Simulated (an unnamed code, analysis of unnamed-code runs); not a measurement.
# Where V_Al-H puts its levels in the gap of Al2O3 (R-3c)

Wanted: the transition levels of a complex in Al2O3 (R-3c), from a cell of 80 host atoms with 1 Al taken out and 1 H put in.

Calculated with the unnamed code; place-levels on PBE runs: charge-transition levels and formation energies with image-charge correction and potential alignment at the atomic sites; PAW set soft_1.

**What experiment says.**

“Multi-petahertz electron interference in Cr:Al2O3 solid-state material” (2018, pmc:5906618) quotes from earlier work for Al2O3, alpha (corundum) (high-purity reference sample): band gap (optical band gap of host from absorption) 8.7 eV [literature value quoted for a high-purity sample; optical absorption edge, temperature …].

## (1) The structure

The cell holds 80 atoms: 31 Al, 48 O and 1 H. Cell: a = 10.361 Å, b = 10.361 Å, c = 10.361 Å, α = 55.3°, β = 55.3°, γ = 55.3°. It derives from Al2O3 (space group R-3c). Nearest the centre at fractional (0.426, 0.426, 0.426): H80 at 0.87 Å, O48 at 1.87 Å, O25 at 1.87 Å, O19 at 1.87 Å, O17 at 1.99 Å, O24 at 1.99 Å, O46 at 1.99 Å, Al1 at 2.68 Å.

Known beforehand: the electronic dielectric constant, (3.29, 3.29, 3.26), and the static one, (9.66, 9.66, 11.75), from a response run on this crystal (DFPT, PBEsol) at that run's own cell.

The cell's shortest repeat is 9.6 Å.

## (2) Charge states

A transition level is the Fermi level at which two charge states cost the same, so each charge needs its own total energy, at its own relaxed structure.

Each atom starts 0.05 Å or so off its site in a random direction. Forces are taken at the zone centre alone. The cell holds 1 electron more than the neutral one, with a uniform background that keeps it neutral on the whole. The electron count is odd, so at least one spin is unpaired; this run locks the moment at 1 μB.

The sampling was tested on the host first: at the k-points planned (1x1x1 Gamma-centred) its energy lies 0.006 eV an atom from the dense-mesh value, under the bound of 0.02 eV set for this test; that bounds the host's error, not the defect's.

One state's input; the others differ in charge, spin, start and seed, and in occupations where the table says so.

qm1_M1.relax_smeared/input.yaml reads:

```yaml
crystal:
  lattice:
    - [4.80788353, 2.77583285, 8.7484142]
    - [-4.80788353, 2.77583285, 8.7484142]
    - [0.0, -5.5516657, 8.7484142]
  atoms:
    - { symbol: Al, position: [0.32394385, 0.32394385, 0.32394385] }
    - { symbol: Al, position: [0.07394385, 0.07394385, 0.07394385] }
[... 7 atom lines left out ...]
    - { symbol: Al, position: [0.32394385, 0.32394385, 0.82394385] }
[... 4 atom lines left out ...]
    - { symbol: O, position: [0.47192543, 0.125, 0.77807457] }
[... 1 atom line left out ...]
    - { symbol: O, position: [0.375, 0.22192543, 0.52807457] }
[... 1 atom line left out ...]
    - { symbol: O, position: [0.27807457, 0.47192543, 0.625] }
    - { symbol: Al, position: [0.32394385, 0.82394385, 0.32394385] }
[... 3 atom lines left out ...]
    - { symbol: O, position: [0.22192543, 0.52807457, 0.375] }
    - { symbol: O, position: [0.47192543, 0.625, 0.27807457] }
[... 2 atom lines left out ...]
    - { symbol: O, position: [0.125, 0.77807457, 0.47192543] }
[... 3 atom lines left out ...]
    - { symbol: Al, position: [0.07394385, 0.57394385, 0.57394385] }
[... 4 atom lines left out ...]
    - { symbol: O, position: [0.375, 0.72192543, 0.52807457] }
[... 2 atom lines left out ...]
    - { symbol: Al, position: [0.82394385, 0.32394385, 0.32394385] }
[... 5 atom lines left out ...]
    - { symbol: O, position: [0.52807457, 0.375, 0.22192543] }
[... 1 atom line left out ...]
    - { symbol: O, position: [0.625, 0.27807457, 0.47192543] }
    - { symbol: O, position: [0.77807457, 0.47192543, 0.125] }
[... 2 atom lines left out ...]
    - { symbol: Al, position: [0.57394385, 0.07394385, 0.57394385] }
[... 3 atom lines left out ...]
    - { symbol: O, position: [0.52807457, 0.375, 0.72192543] }
[... 5 atom lines left out ...]
    - { symbol: Al, position: [0.57394385, 0.57394385, 0.07394385] }
[... 1 atom line left out ...]
    - { symbol: O, position: [0.72192543, 0.52807457, 0.375] }
[... 15 atom lines left out ...]
    - { symbol: H, position: [0.518791, 0.357068, 0.447435] }
  host:
    repeats: [2, 2, 2]
    atoms:
      - { symbol: Al, position: [0.64788771, 0.64788771, 0.64788771] }
      - { symbol: Al, position: [0.85211229, 0.85211229, 0.85211229] }
      # ... 8 more atoms of the perfect host
total_charge: -1
basis:
  ecutwfc: 420
  xc_grid: 2
hamiltonian:
  xc: pbe
  pseudopotentials: { kind: paw, paw: { folder: soft_1 } }
kpoints:
  mp_grid: { grid: [1, 1, 1] }
magnetization:
  spin_polarized: true
  initial_magnetization: 1
  spin_locking: { lock_magnetization: hard }
scf:
  occupations: { method: fermi_dirac, width: 0.01 }
  max_iter: 60
output:
  forces: true
  charged_corrections:
    epsilon: [3.29, 3.29, 3.26]
    static_epsilon: [9.66, 9.66, 11.75]
    defect_position: [0.426056, 0.426056, 0.426056]
relax:
  f_tol: 0.01
  max_steps: 80
  random_displacement: { amplitude: 0.05, seed: 6040 }
checkpoint:
  write: "../qm1_M1.relax_smeared.run"
  compress: false
  write_wavefunctions: true
  write_every: 100000
```

Run with:

```
> dft run input.yaml --threads 4 --pin off --max-ram 11304MiB --backend cpu --events-out ev --progress --plain --runs-dir out
```

The run of this state that the levels use, under PBE:

qm1_M1.point/input.yaml reads:

```yaml
crystal:
  checkpoint: "../qm1_M1.relax_smeared.run"
  host: checkpoint
total_charge: -1
basis:
  ecutwfc: 420
  xc_grid: 2
hamiltonian:
  xc: pbe
  pseudopotentials: { kind: paw, paw: { folder: soft_1 } }
kpoints:
  mp_grid: { grid: [1, 1, 1] }
magnetization:
  spin_polarized: true
  initial_magnetization: 1
  spin_locking: { lock_magnetization: hard }
scf:
  occupations: { method: fermi_dirac, width: 0.01 }
  max_iter: 60
output:
  forces: true
  eigenvalues: true
  charged_corrections:
    epsilon: [3.29, 3.29, 3.26]
    static_epsilon: [9.66, 9.66, 11.75]
    defect_position: [0.426056, 0.426056, 0.426056]
  eigenstates: { localisation: true }
  populations: true
  efg: {}
checkpoint:
  read: "../qm1_M1.relax_smeared.run"
  write: "../qm1_M1.point.run"
  compress: false
  write_wavefunctions: false
  write_every: 100000
```

Relaxations under PBE at the zone centre alone; times on 4 threads of Arm Neoverse V1, shared host:

```csv
charge,moment (μB),occupations,outcome,steps,largest displacement against the far atoms (Å),time
−1,1,fermi-dirac,converged,9,0.39,2.4 min
0,0,fermi-dirac,converged,7,0.39,50 s
0,2,fermi-dirac,converged,12,0.38,3.3 min
```

Single points under PBE at the zone centre alone; times on 4 threads of Arm Neoverse V1, shared host:

```csv
charge,moment (μB),occupations,outcome,time
−1,1,fermi-dirac,converged,18 s
0,0,fermi-dirac,converged,4.7 s
0,2,fermi-dirac,converged,20 s
```

Distances (Å) from the ideal centre to the nearest atoms after relaxation with PBE:

```csv
charge,moment (μB),1.,2.,3.,4.,5.,6.
−1,1,H 1.05,O 1.91,O 2.00,O 2.01,O 2.12,O 2.13
0,0,H 1.06,O 1.91,O 2.00,O 2.00,O 2.14,O 2.14
0,2,H 1.06,O 1.91,O 2.00,O 2.01,O 2.12,O 2.13
```

## (3) place-levels, PBE

A charged cell interacts with its images and the background, and its potential has another zero than the host's. place-levels removes the first by a point-charge model, screened by the static dielectric constant since the ions have relaxed around the charge, and the second by comparing potentials at atoms far from the defect.

The host is a run of the defect-free crystal in the same cutoffs, grids and k-points, so that basis and sampling errors cancel in part in the differences. The host is run in a cell of 10 atoms on a matching mesh. Its band edges are searched through the zone by a band path, so the gap is smaller than, or equal to, that on the mesh. Chemical potentials are energies per atom of Al (fcc) and H (H2 molecule), run with the same functional and cutoff.

levels.point.yaml reads:

```yaml
host:
  run: host.point.run
states: [qm1_M1.point.run, q0.point.run, q0_M2.point.run]
geometry_from:
  qm1_M1.point.run: qm1_M1.relax_smeared.run
  q0.point.run: q0.relax_smeared.run
  q0_M2.point.run: q0_M2.relax_smeared.run
  host.point.run: host.relax.run
chemical_potentials:
  Al:
    energy: -537.508808
    dataset: <sha256 of the dataset>
  H:
    energy: -15.871965
    dataset: "<sha256 of the dataset>"
epsilon: [3.29, 3.29, 3.26]
static_epsilon: [9.66, 9.66, 11.75]
vertical:
  - { from: qm1_M1.point.run, to: qm1_M1.point_neutral.run }
```

Run with:

```
> dft place-levels levels.point.yaml -- --threads 4 --pin off --max-ram 11304MiB
```

Numbers of over 12 decimals in the logs are rounded to 6 here.

The program printed:

```text
[... repeated set-up lines and file paths are left out, and long positions are rounded to six places ...]
(0/-1) 0.609 eV above the valence edge, 5.242 eV under the conduction edge
formation energy of charge 0: +8.898 eV with the Fermi level at the valence edge
formation energy of charge -1: +9.507 eV with the Fermi level at the valence edge
vertical -1 to 0: no energy, since no alignment is typed
  the change from vertical[0].from (qm1_M1.point.run) to vertical[0].to (qm1_M1.point_neutral.run): by its potential at epsilon [3.29, 3.29, 3.26] it stands at 0.345 0.483 0.311, with an rms radius of about 4.1 Å (2.2 2.5 2.4 Å across the planes of the cell's [...]
  edges by pbe, gap 5.851 eV; the host is sampled to repeats of 9.62 Å
  the defect's cells are sampled to repeats of 9.62 Å, like sampling
  charge 0: +0.000 eV for its dipole among its images, +0.000 omitted
  states[2] (q0_M2.point.run): levels filled in part (TS 0.005 eV): its energy is of no whole electron's
  charge -1: -44018.3246 eV with its correction of +0.480 eV, at epsilon [9.66, 9.66, 11.75], aligned at sites: -0.2533 eV, mean over 29 atomic sites at or beyond 4.81 Å from the defect at [0.4261, 0.4261, 0.4261], with -0.000411 for the charge's moments and [...]
  states[0] (qm1_M1.point.run): levels filled in part (TS 0.005 eV): its energy is of no whole electron's
  charge 0: states[1] (q0.point.run) stands 0.202 eV higher, with a moment of 0.00 μB against 2.00
  states[1] (q0.point.run): levels filled in part (TS 0.027 eV): its energy is of no whole electron's
  of states[2] (q0_M2.point.run): its only k-point is the zone centre, where a defect's energies can be off by tenths of an eV or more: see "From the zone centre to a mesh" in the quickstart
  of states[0] (qm1_M1.point.run): it parts from the run at its places by a charge that spreads by about 2.5 Å along one vector (1.4 Å or more is wide), by its potential at epsilon [3.29, 3.29, 3.26], taken for that of held ions (one typed too small widens [...]
  of states[1] (q0.point.run): its only k-point is the zone centre, where a defect's energies can be off by tenths of an eV or more: see "From the zone centre to a mesh" in the quickstart; [...]
  vertical[0].from (qm1_M1.point.run): levels filled in part (TS 0.005 eV): its energy is of no whole electron's
  of vertical[0].from (qm1_M1.point.run): its only k-point is the zone centre, where a defect's energies can be off by tenths of an eV or more: see "From the zone centre to a mesh" in the quickstart; [...]
  vertical[0].to (qm1_M1.point_neutral.run): levels filled in part (TS 0.030 eV): its energy is of no whole electron's
  of vertical[0].to (qm1_M1.point_neutral.run): its only k-point is the zone centre, where a defect's energies can be off by tenths of an eV or more: see "From the zone centre to a mesh" in the quickstart; [...]
```

Elapsed: 0.33 s, on 4 threads of Arm Neoverse V1, shared host.

Levels between the charges placed, in eV above the valence top:

```csv
,gap (eV),(0/−1)
PBE,5.85,0.61
```

Corrections by state:

```csv
charge,moment (μB),image terms and alignment (eV),band filling (eV),ε used,"over the lowest of its charge, as the program ranks them, band filling apart (eV)"
0,2.0,0.000,-,-,0.000
−1,1.0,0.480,-,"principal values (9.66, 9.66, 11.75)",0.000
0,0.0,0.000,-,-,0.202
```

The charged structures listed were also run neutral, and place-levels reads from each pair, by the potential or the spins, how wide the charge is by which they differ; that can be the carrier of either run.

```csv
charge,rms radius (Å),spread where it is widest against the cell (Å),wide from (Å),reading
−1,4.1,2.49,1.37,wide
```

The neutral runs of these pairs need not share the spin of the lowest neutral state, and very wide values only mean spread over the cell.

From the program's caveats on the states, each cut to its opening words:

- charge 0 (2 μB), −1 (1 μB), 0: its only k-point is the zone centre, where a defect's energies can be off by tenths of an eV or more
- charge −1 (1 μB): it parts from the run at its places by a charge that spreads by about 2.5 Å along one vector (1.4 Å or more is wide), by its potential at epsilon [3.29, 3.29, [...]
- charge −1 (1 μB): its displacements don't fall off away from the defect: farther atoms stand 0.014 Å off the host's places
- charge 0: its displacements don't fall off away from the defect: farther atoms stand 0.013 Å off the host's places

The host's formation energy from the elements is -2.977 eV per atom; it sets how far the chemical potentials can move.

Limit set by the element alone; other compounds of these elements are not counted. Chemical potentials from the elements' reference states: Al 0.00 eV, O -4.96 eV, H 0.00 eV. Formation energies (Al-rich), with the Fermi level at the valence top and at the conduction bottom (gap 5.85 eV):

```csv
charge,at valence top (eV),at conduction bottom (eV),correction included (eV)
0,8.90,8.90,0.00
−1,9.51,3.66,0.48
```

Fermi level (eV), lowest formation energy (eV) and a bar from the least value:
```
     0.00       8.90 ##############################
     0.53       8.90 ##############################
     1.06       8.44 ###########################
     1.59       7.91 ########################
     2.13       7.38 #####################
     2.66       6.85 ##################
     3.19       6.31 ###############
     3.72       5.78 ############
     4.26       5.25 #########
     4.79       4.72 ######
     5.32       4.19 ###
     5.85       3.66
```

Limit set by the element alone; other compounds of these elements are not counted. Chemical potentials from the elements' reference states: O 0.00 eV, Al -7.44 eV, H 0.00 eV. Formation energies (O-rich), with the Fermi level at the valence top and at the conduction bottom (gap 5.85 eV):

```csv
charge,at valence top (eV),at conduction bottom (eV),correction included (eV)
0,1.46,1.46,0.00
−1,2.06,-3.79,0.48
```

Fermi level (eV), lowest formation energy (eV) and a bar from the least value:
```
     0.00       1.46 ##############################
     0.53       1.46 ##############################
     1.06       1.00 ###########################
     1.59       0.47 ########################
     2.13      -0.06 #####################
     2.66      -0.59 ##################
     3.19      -1.13 ###############
     3.72      -1.66 ############
     4.26      -2.19 #########
     4.79      -2.72 ######
     5.32      -3.25 ###
     5.85      -3.79
```

## (4) Results

* gap of the host: 5.85 eV (PBE)
* level (0/minus 1): 0.61 eV above the valence top
* lowest of the charges placed, just above the valence top (0.02 eV): 0
* lowest of the charges placed, just below the conduction bottom (0.02 eV): −1
* lowest formation energy at mid-gap of the charges run, Al-rich: 6.58 eV
* lowest formation energy at mid-gap of the charges run, O-rich: -0.86 eV

In words: Of the charges placed (−1 and 0), the lowest changes at 0.61 eV (0/−1) above the valence top, in a gap of 5.85 eV. Charges above 0 and below −1 were not placed, so these runs say nothing of levels that involve them. States placed: 0 at 2 μB and 0 μB; −1 at 1 μB. Other spin states or structures, where not listed, weren't placed. H is taken at its element; compounds, which aren't counted here, bound the chemical potentials and would shift these formation energies. Keep in mind: sampling at the zone centre alone can move energies of charged and open-shell states by tenths of an eV or more in cells of this size; PBE makes the gap too small and tends to spread out bound carriers; where a gas molecule sets a chemical potential or the host's formation energy, its binding is uncorrected.

Computed beside measured:

| quantity | measured | PBE |
| --- | --- | --- |
| band gap (least gap of the host; the measured gap is an optical one, which needn't be the least gap) (eV) | 8.7 | 5.85 (-2.85 eV) |

Measured values from pmc:5906618 (2018).

**Verdict.** The band gap is off by -2.85 eV: a clear miss. Local and semilocal functionals usually give gaps below the measured ones. An optical gap can lie under the band gap by the exciton's binding. Zero-point and thermal motion shift the measured gap.

[Logs are printed without paths, hosts, clocks, repeated set-up lines and the standing remarks that a program may print on its own settings, such as how far it seeks lower states.]

[Hosts, paths, dates, database ids (printed as entryN), source tags and the programs' standing remarks are cut or masked in the printed files.]

[Where a table of states has a column of steps, it counts the stored structures, which are thinned; the runs took as many ionic steps or more.]

[A defect's name tells the site on which it was built; relaxed atoms can leave that site.]

[For some hosts the program warned that the k-mesh of the response run may be too coarse for force constants and the static dielectric constant; such warnings are not shown here.]
